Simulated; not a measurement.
Entries from a set of simulations; values are calculated unless marked as measured.

**Tc (P6_3/mmc, 2 atoms in the cell): phonons and vibrational spectra**

It takes space group P6_3/mmc (No. 194, hexagonal). The conventional cell has a = 2.723 Å, b = 2.723 Å, c = 4.360 Å, α = 90.00°, β = 90.00°, γ = 120.00°. Tc has 12 Tc at 2.69 to 2.72 Å nearest.

```xyz
2
Lattice="2.7232 0.0000 0.0000 -1.3616 2.3584 0.0000 0.0000 0.0000 4.3596" Properties=species:S:1:pos:R:3 pbc="T T T"
Tc    0.0000    1.5722    1.0899
Tc    1.3616    0.7861    3.2697
```

```
method                                                  : DFT PBEsol, scalar-relativistic, plane waves, PAW
program                                                 : unnamed code
settings of one run                                     : cutoff 500 eV, 18×18×12 k-mesh, 6×6×4 q-mesh, Methfessel-Paxton occupations, smearing width 0.2 eV, PAW set dft
cost                                                    : 4 runs, 11 min in all on 4 threads of Intel Xeon 6975P-C (Granite Rapids), shared host (the runs of this entry)
notes                                                   : With no gap, or one that is small against the smearing, the frequencies hang on the k mesh and the smearing, most of all near Kohn anomalies. These are harmonic frequencies at zero temperature: anharmonic shifts, linewidths and thermal expansion are left out.
space group after relaxation (within 0.01 Å)            : P6_3/mmc
volume per atom                                         : 14.0 Å³
electronic character                                    : no gap on this mesh
highest optical mode at the zone centre (no LO-TO term) : 147 cm⁻¹
lowest optical zone-centre mode                         : 72.6 cm⁻¹
lowest mode on the q mesh (acoustic modes at Γ apart)   : 63.6 cm⁻¹
highest frequency on the path or at a solved wavevector : 245 cm⁻¹
zero-point energy per atom                              : 31.4 meV
heat capacity at 300 K                                  : 23.5 J/(mol atoms K)
vibrational entropy at 300 K                            : 31.8 J/(mol atoms K)
Debye temperature (second moment)                       : 324 K
imaginary modes on the 6×6×4 q mesh                     : none
```

The structure is a minimum as far as tested: no mode is imaginary at the 21 irreducible wavevectors of the 6×6×4 mesh, and the softest away from the acoustic zeros lies at 64 cm⁻¹. The optical modes at Γ span 73 to 147 cm⁻¹.

[Logs are printed without paths, hosts, clocks, repeated set-up lines and the standing remarks that a program may print on its own settings, such as how far it seeks lower states.]

[Hosts, paths, dates, database ids (printed as entryN), source tags and the programs' standing remarks are cut or masked in the printed files.]
